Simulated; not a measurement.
# Cd_Se in CdSe (P6_3mc): charge-transition levels and formation energies

Aim: at which Fermi levels does Cd_Se in CdSe (P6_3mc) change its charge? The model is a cell of 72 host atoms with 1 Se taken out and 1 Cd put in.

Main program and level: unnamed code; place-levels on r2SCAN runs: charge-transition levels and formation energies with image-charge correction and potential alignment at the atomic sites; PAW set soft_1.

**1. The structure**

The cell holds 72 atoms: 37 Cd and 35 Se. Cell: a = 13.023 Å, b = 13.023 Å, c = 14.159 Å, α = 90.0°, β = 90.0°, γ = 120.0°. It derives from CdSe (space group P6_3mc). Nearest the centre at fractional (0.556, 0.444, 0.438): Cd36 at 0.00 Å, Cd29 at 2.66 Å, Cd61 at 2.66 Å, Cd37 at 2.66 Å, Cd34 at 2.66 Å, Se31 at 4.34 Å, Se63 at 4.34 Å, Se27 at 4.34 Å.

Coordinates:

```xyz
72
Lattice="13.0227 0.0000 0.0000 -6.5113 11.2780 0.0000 0.0000 0.0000 14.1593" Properties=species:S:1:pos:R:3 pbc="T T T"
Cd    0.0000    2.5062    0.0004
Cd    2.1704    1.2531    3.5402
Se    0.0000    2.5062    2.6615
Se    2.1704    1.2531    6.2014
Cd    0.0000    2.5062    7.0801
Cd    2.1704    1.2531   10.6199
Se    0.0000    2.5062    9.7412
Se    2.1704    1.2531   13.2810
Cd   -2.1704    6.2655    0.0004
Cd    0.0000    5.0124    3.5402
Se   -2.1704    6.2655    2.6615
Se    0.0000    5.0124    6.2014
Cd   -2.1704    6.2655    7.0801
Cd    0.0000    5.0124   10.6199
Se   -2.1704    6.2655    9.7412
Se    0.0000    5.0124   13.2810
Cd   -4.3409   10.0249    0.0004
Cd   -2.1704    8.7718    3.5402
Se   -4.3409   10.0249    2.6615
Se   -2.1704    8.7718    6.2014
Cd   -4.3409   10.0249    7.0801
Cd   -2.1704    8.7718   10.6199
Se   -4.3409   10.0249    9.7412
Se   -2.1704    8.7718   13.2810
Cd    4.3409    2.5062    0.0004
Cd    6.5113    1.2531    3.5402
Se    4.3409    2.5062    2.6615
Se    6.5113    1.2531    6.2014
Cd    4.3409    2.5062    7.0801
Cd    6.5113    1.2531   10.6199
Se    4.3409    2.5062    9.7412
Se    6.5113    1.2531   13.2810
Cd    2.1704    6.2655    0.0004
Cd    4.3409    5.0124    3.5402
Se    2.1704    6.2655    2.6615
Cd    4.3409    5.0124    6.2014
Cd    2.1704    6.2655    7.0801
Cd    4.3409    5.0124   10.6199
Se    2.1704    6.2655    9.7412
Se    4.3409    5.0124   13.2810
Cd    0.0000   10.0249    0.0004
Cd    2.1704    8.7718    3.5402
Se    0.0000   10.0249    2.6615
Se    2.1704    8.7718    6.2014
Cd    0.0000   10.0249    7.0801
Cd    2.1704    8.7718   10.6199
Se    0.0000   10.0249    9.7412
Se    2.1704    8.7718   13.2810
Cd    8.6818    2.5062    0.0004
Cd   10.8522    1.2531    3.5402
Se    8.6818    2.5062    2.6615
Se   10.8522    1.2531    6.2014
Cd    8.6818    2.5062    7.0801
Cd   10.8522    1.2531   10.6199
Se    8.6818    2.5062    9.7412
Se   10.8522    1.2531   13.2810
Cd    6.5113    6.2655    0.0004
Cd    8.6818    5.0124    3.5402
Se    6.5113    6.2655    2.6615
Se    8.6818    5.0124    6.2014
Cd    6.5113    6.2655    7.0801
Cd    8.6818    5.0124   10.6199
Se    6.5113    6.2655    9.7412
Se    8.6818    5.0124   13.2810
Cd    4.3409   10.0249    0.0004
Cd    6.5113    8.7718    3.5402
Se    4.3409   10.0249    2.6615
Se    6.5113    8.7718    6.2014
Cd    4.3409   10.0249    7.0801
Cd    6.5113    8.7718   10.6199
Se    4.3409   10.0249    9.7412
Se    6.5113    8.7718   13.2810
```

The host's dielectric constants go in as inputs: (8.02, 8.02, 8.09) for the electrons alone, (11.43, 11.43, 12.09) with the ions, computed on the host (DFPT, PBEsol, on the r2SCAN cell), and a cell off the functional's own equilibrium shifts the ionic part.

The cell's shortest repeat is 13.0 Å.

**2. The runs of each charge state**

Levels follow from differences of total energies between charge states, each relaxed by itself.

Each atom starts 0.05 Å or so off its site in a random direction: a symmetric start keeps its symmetry, and would miss off-centre moves and Jahn–Teller distortions. Forces are taken at one point at (¼, ¼, ¼). The cell holds 2 electrons more than the neutral one, with a uniform background that keeps it neutral on the whole.

The sampling was tested on the host first: at the k-points planned (1x1x1 shifted 0.25 0.25 0.25) its energy lies -0.014 eV an atom from the dense-mesh value, under the bound of 0.02 eV set for this test; that bounds the host's error, not the defect's.

One state's input; the others differ in charge, spin, start and seed, and in occupations where the table says so.

qm2.relax/input.yaml reads:

```yaml
crystal:
  lattice:
    - [4.34089839, 0.0, 0.0]
    - [-2.17044919, 3.75932828, 0.0]
    - [0.0, 0.0, 7.07966347]
  atoms:
    - { symbol: Cd, position: [0.33333333, 0.66666667, 5.722e-05] }
    - { symbol: Cd, position: [0.66666667, 0.33333333, 0.50005722] }
    - { symbol: Se, position: [0.33333333, 0.66666667, 0.37594278] }
    - { symbol: Se, position: [0.66666667, 0.33333333, 0.87594278] }
  supercell: [3, 3, 2]
  defects: [{ substitution: { at: 35, symbol: Cd } }]
total_charge: -2
basis:
  ecutwfc: 500
  xc_grid: 2
hamiltonian:
  xc: r2scan
  pseudopotentials: { kind: paw, paw: { folder: soft_1 } }
kpoints:
  mp_grid: { grid: [1, 1, 1], shift: [0.25, 0.25, 0.25] }
scf:
  occupations: { method: fixed }
  max_iter: 100
output:
  forces: true
  charged_corrections:
    epsilon: [8.02, 8.02, 8.09]
    static_epsilon: [11.43, 11.43, 12.09]
relax:
  f_tol: 0.02
  max_steps: 80
  random_displacement: { amplitude: 0.05, seed: 304 }
checkpoint:
  write: "../qm2.relax.run"
  compress: false
  write_wavefunctions: true
  write_every: 100000
```

Launch:

```sh
$ dft run input.yaml --threads 32 --pin off --max-ram 56524MiB --backend cuda --events-out ev --progress --plain --runs-dir out --max-vram 78GiB
```

The relaxed structure is kept and the sampling changed to a 2×2×2 shifted mesh.

The run of this state that the levels use, under r2SCAN:

qm2.point/input.yaml reads:

```yaml
crystal:
  checkpoint: "../qm2.relax.run"
  host: checkpoint
total_charge: -2
basis:
  ecutwfc: 500
  xc_grid: 2
hamiltonian:
  xc: r2scan
  pseudopotentials: { kind: paw, paw: { folder: soft_1 } }
kpoints:
  mp_grid: { grid: [2, 2, 2], shift: [0.5, 0.5, 0.5] }
scf:
  occupations: { method: fermi_dirac, width: 0.01 }
  max_iter: 100
output:
  forces: true
  eigenvalues: true
  charged_corrections:
    epsilon: [8.02, 8.02, 8.09]
    static_epsilon: [11.43, 11.43, 12.09]
    defect_position: [0.555556, 0.444444, 0.437971]
  eigenstates: { localisation: true }
  populations: true
  band_densities: [{ bands: [v1, v1] }, { bands: [c1, c1] }]
  write_density: true
  write_potential: true
  volumetric_format: npy
  elf: true
checkpoint:
  read: "../qm2.relax.run"
  write: "../qm2.point.run"
  compress: false
  write_wavefunctions: false
  write_every: 100000
```

Relaxations under r2SCAN at one point at (¼, ¼, ¼); times on 1 × NVIDIA GB200 with 32 threads of Arm Neoverse V2, shared host:

```
charge  moment (μB)  occupations    outcome  steps  largest displacement against the far atoms (Å)  time
    −2            0        fixed  converged     22                                            1.40  38 s
    −1            1        fixed  converged     13                                            1.18  44 s
     0            0        fixed  converged     11                                            1.02  21 s
    +1            1        fixed  converged      9                                            0.57  32 s
    +2            0        fixed  converged      5                                            0.59  12 s
```

Single points under r2SCAN at a 2×2×2 shifted mesh; times on 1 × NVIDIA GB200 with 32 threads of Arm Neoverse V2, shared host:

```
charge  moment (μB)  occupations    outcome  time
    −2            0  fermi-dirac  converged  12 s
    −1            1  fermi-dirac  converged  24 s
     0            0  fermi-dirac  converged  12 s
    +1            1  fermi-dirac  converged  25 s
    +2            0  fermi-dirac  converged  11 s
```

Distances (Å) from Cd36 to the nearest atoms after relaxation with r2SCAN:

```
charge  moment (μB)       1.       2.       3.       4.       5.       6.
    −2            0  Cd 2.67  Cd 2.75  Cd 2.82  Cd 3.05  Se 3.10  Se 3.61
    −1            1  Cd 2.67  Cd 2.69  Cd 2.81  Cd 2.83  Se 3.93  Se 4.10
     0            0  Cd 2.72  Cd 2.80  Cd 2.83  Cd 2.84  Se 4.04  Se 4.12
    +1            1  Cd 2.80  Cd 2.80  Cd 3.10  Cd 3.22  Se 4.30  Se 4.31
    +2            0  Cd 3.15  Cd 3.18  Cd 3.20  Cd 3.21  Se 4.31  Se 4.33
```

**3. Placing the levels, r2SCAN**

A charged cell interacts with its images and the background, and its potential has another zero than the host's. place-levels removes the first by a point-charge model, screened by the static dielectric constant since the ions have relaxed around the charge, and the second by comparing potentials at atoms far from the defect.

The host is a run of the defect-free crystal in the same cutoffs, grids and k-points, so that basis and sampling errors cancel in part in the differences. The host is run in a cell of 4 atoms on a matching mesh. Its band edges are searched through the zone by a band path, so the gap is smaller than, or equal to, that on the mesh. Chemical potentials are energies per atom of Se (trigonal (grey) selenium) and Cd (hcp), run with the same functional and cutoff.

levels.point.yaml reads:

```yaml
host:
  run: host.point.run
states: [qm2.point.run, qm1_M1.point.run, q0.point.run, qp1_M1.point.run, qp2.point.run]
geometry_from:
  qm2.point.run: qm2.relax.run
  qm1_M1.point.run: qm1_M1.relax.run
  q0.point.run: q0.relax.run
  qp1_M1.point.run: qp1_M1.relax.run
  qp2.point.run: qp2.relax.run
  host.point.run: host.relax.run
chemical_potentials:
  Se:
    energy: -5478.140172
    dataset: "<sha256 of the dataset>"
  Cd:
    energy: -8268.253598
    dataset: "<sha256 of the dataset>"
epsilon: [8.02, 8.02, 8.09]
static_epsilon: [11.43, 11.43, 12.09]
vertical:
  - { from: qm2.point.run, to: qm2.point_neutral.run }
  - { from: qm1_M1.point.run, to: qm1_M1.point_neutral.run }
  - { from: qp1_M1.point.run, to: qp1_M1.point_neutral.run }
  - { from: qp2.point.run, to: qp2.point_neutral.run }
```

Launch:

```sh
$ dft place-levels levels.point.yaml -- --threads 32 --pin off --max-ram 56524MiB --backend cuda --max-vram 78GiB
```

Numbers of over 12 decimals in the logs are rounded to 6 here.

Output:

```text
[... repeated set-up lines and file paths are left out, and long positions are rounded to six places ...]
(+2/+1) 1.241 eV above the valence edge, in the conduction band; not on the lower envelope
(+1/0) 1.125 eV above the valence edge, in the conduction band; not on the lower envelope
(0/-1) 1.366 eV above the valence edge (+1.899 eV without the band-filling correction), in the conduction band
(-1/-2) 1.566 eV above the valence edge (+2.207 eV without the band-filling correction), in the conduction band
(+2/0) 1.183 eV above the valence edge, in the conduction band: charges between them are lowest nowhere
formation energy of charge +2: +1.503 eV with the Fermi level at the valence edge
formation energy of charge +1: +2.745 eV with the Fermi level at the valence edge
formation energy of charge 0: +3.870 eV with the Fermi level at the valence edge
formation energy of charge -1: +5.236 eV with the Fermi level at the valence edge
formation energy of charge -2: +6.802 eV with the Fermi level at the valence edge
vertical -2 to 0: no energy, since no alignment is typed
  the change from vertical[0].from (qm2.point.run) to vertical[0].to (qm2.point_neutral.run): by its potential at epsilon [8.02, 8.02, 8.09] it stands at 0.546 0.447 0.463, with an rms radius of about 3.0 Å (1.8 2.1 1.0 Å across the planes of the cell's [...]
vertical -1 to 0: no energy, since no alignment is typed
  the change from vertical[1].from (qm1_M1.point.run) to vertical[1].to (qm1_M1.point_neutral.run): by its potential at epsilon [8.02, 8.02, 8.09] it stands at 0.513 0.396 0.401, with an rms radius of about 2.5 Å (0.7 1.6 1.8 Å across the planes of the cell's [...]
vertical +1 to 0: no energy, since no alignment is typed
  the change from vertical[2].from (qp1_M1.point.run) to vertical[2].to (qp1_M1.point_neutral.run): by its potential at epsilon [8.02, 8.02, 8.09] it stands at 0.512 0.485 0.406, with an rms radius of about 6.3 Å (3.2 3.2 4.4 Å across the planes of the cell's [...]
vertical +2 to 0: no energy, since no alignment is typed
  the change from vertical[3].from (qp2.point.run) to vertical[3].to (qp2.point_neutral.run): by its potential at epsilon [8.02, 8.02, 8.09] it stands at 0.547 0.451 0.455, with an rms radius of about 5.2 Å (3.0 3.1 2.9 Å across the planes of the cell's [...]
  edges by r2scan, gap 1.097 eV; the host is sampled to repeats of 26.05 Å
  the defect's cells are sampled to repeats of 26.05 Å, like sampling
  charge +2: -497726.7151 eV with its correction of +0.627 eV, at epsilon [11.43, 11.43, 12.09], aligned at sites: +0.0379 eV, mean over 33 atomic sites at or beyond 6.51 Å from the defect at [0.5556, 0.4444, 0.4380], with +0.000000 for the charge's moments [...]
  charge +1: -497718.8449 eV with its correction of +0.179 eV, at epsilon [11.43, 11.43, 12.09], aligned at sites: +0.0417 eV, mean over 33 atomic sites at or beyond 6.51 Å from the defect at [0.5556, 0.4444, 0.4380], with +0.007057 for the charge's moments [...]
  charge 0: +0.000 eV for its dipole among its images, +0.000 omitted
  charge -1: -497702.5628 eV with its correction of +0.078 eV, at epsilon [11.43, 11.43, 12.09], aligned at sites: +0.0595 eV, mean over 33 atomic sites at or beyond 6.51 Å from the defect at [0.5556, 0.4444, 0.4380], with -0.002595 for the charge's moments [...]
  charge -2: -497693.7269 eV with its correction of +0.406 eV, at epsilon [11.43, 11.43, 12.09], aligned at sites: +0.0727 eV, mean over 33 atomic sites at or beyond 6.51 Å from the defect at [0.5556, 0.4444, 0.4380], with +0.000000 for the charge's moments [...]
  of states[4] (qp2.point.run): it parts from the run at its places by a charge that spreads by about 3.1 Å along one vector (2 Å or more is wide), by its potential at epsilon [8.02, 8.02, 8.09], taken for that of held ions (one typed too small widens it), [...]
```

Elapsed: 0.54 s, on 32 threads of Arm Neoverse V2, shared host.

Under r2SCAN the gap is 1.10 eV, (+2/+1) 1.24 (outside the gap), (+1/0) 1.13 (outside the gap), (0/−1) 1.37 (outside the gap) (with band filling), (−1/−2) 1.57 (outside the gap) (with band filling) eV.

Levels between the charges placed, in eV above the valence top:

```
        gap (eV)  (+2/+1)  (+1/0)  (0/−1)  (−1/−2)
r2SCAN      1.10     1.24    1.13    1.37     1.57
```

Corrections by state:

```
charge  moment (μB)  image terms and alignment (eV)  band filling (eV)                                  ε used  over the lowest of its charge, as the program ranks them, band filling apart (eV)
    +2          0.0                           0.627                  -  principal values (11.43, 11.43, 12.09)                                                                              0.000
    +1          1.0                           0.179                  -  principal values (11.43, 11.43, 12.09)                                                                              0.000
     0          0.0                           0.000                  -                                       -                                                                              0.000
    −1          1.0                           0.078             -0.533  principal values (11.43, 11.43, 12.09)                                                                              0.000
    −2          0.0                           0.406             -1.174  principal values (11.43, 11.43, 12.09)                                                                              0.000
```

The charged structures listed were also run neutral, and place-levels reads from each pair, by the potential or the spins, how wide the charge is by which they differ; that can be the carrier of either run.

```
charge  rms radius (Å)  spread where it is widest against the cell (Å)  wide from (Å)  reading
    +2             5.2                                            3.06           1.95     wide
    +1             6.3                                            4.39           2.45     wide
    −1             2.5                                            1.62           1.95   narrow
    −2             3.0                                            2.10           1.95     wide
```

The neutral runs of these pairs need not share the spin of the lowest neutral state, and very wide values only mean spread over the cell.

From the program's caveats on the states, each cut to its opening words:

- charge +2: it parts from the run at its places by a charge that spreads by about 3.1 Å along one vector (2 Å or more is wide), by its potential at epsilon [8.02, 8.02, [...]
- charge +2: its displacements don't fall off away from the defect: farther atoms stand 0.024 Å off the host's places
- charge +1 (1 μB): it parts from the run at its places by a charge that spreads by about 4.4 Å along one vector (2.5 Å or more is wide), by its potential at epsilon [8.02, 8.02, [...]
- charge +1 (1 μB), −1 (1 μB): flagged: stability check not made
- charge −1 (1 μB): a band-filling correction moves a carrier to the host's band edge, which changes its energy by -0.533 eV
- charge −2: it parts from the run at its places by a charge that spreads by about 2.1 Å along one vector (2 Å or more is wide), by its potential at epsilon [8.02, 8.02, [...]
- charge −2: a band-filling correction moves a carrier to the host's band edge, which changes its energy by -1.174 eV

The host's formation energy from the elements is -0.759 eV per atom; it sets how far the chemical potentials can move.

Formation energies (eV), Cd-rich (Δμ(Cd) = 0.00 eV, Δμ(Se) = -1.52 eV):

```
charge  Fermi level at the valence top  at the conduction bottom
    +2                           -0.02                      2.18
    +1                            1.23                      2.32
     0                            2.35                      2.35
    −1                            3.72                      2.62
    −2                            5.28                      3.09
```

Formation energies (eV), Se-rich (Δμ(Se) = 0.00 eV, Δμ(Cd) = -1.52 eV):

```
charge  Fermi level at the valence top  at the conduction bottom
    +2                            3.02                      5.22
    +1                            4.26                      5.36
     0                            5.39                      5.39
    −1                            6.76                      5.66
    −2                            8.32                      6.13
```

(Continued in part 2 of 2.)

[Logs are printed without paths, hosts, clocks, repeated set-up lines and the standing remarks that a program may print on its own settings, such as how far it seeks lower states.]

[Hosts, paths, dates, database ids (printed as entryN), source tags and the programs' standing remarks are cut or masked in the printed files.]

[Where a table of states has a column of steps, it counts the stored structures, which are thinned; the runs took as many ionic steps or more.]

[A defect's name tells the site on which it was built; relaxed atoms can leave that site.]

[For some hosts the program warned that the k-mesh of the response run may be too coarse for force constants and the static dielectric constant; such warnings are not shown here.]
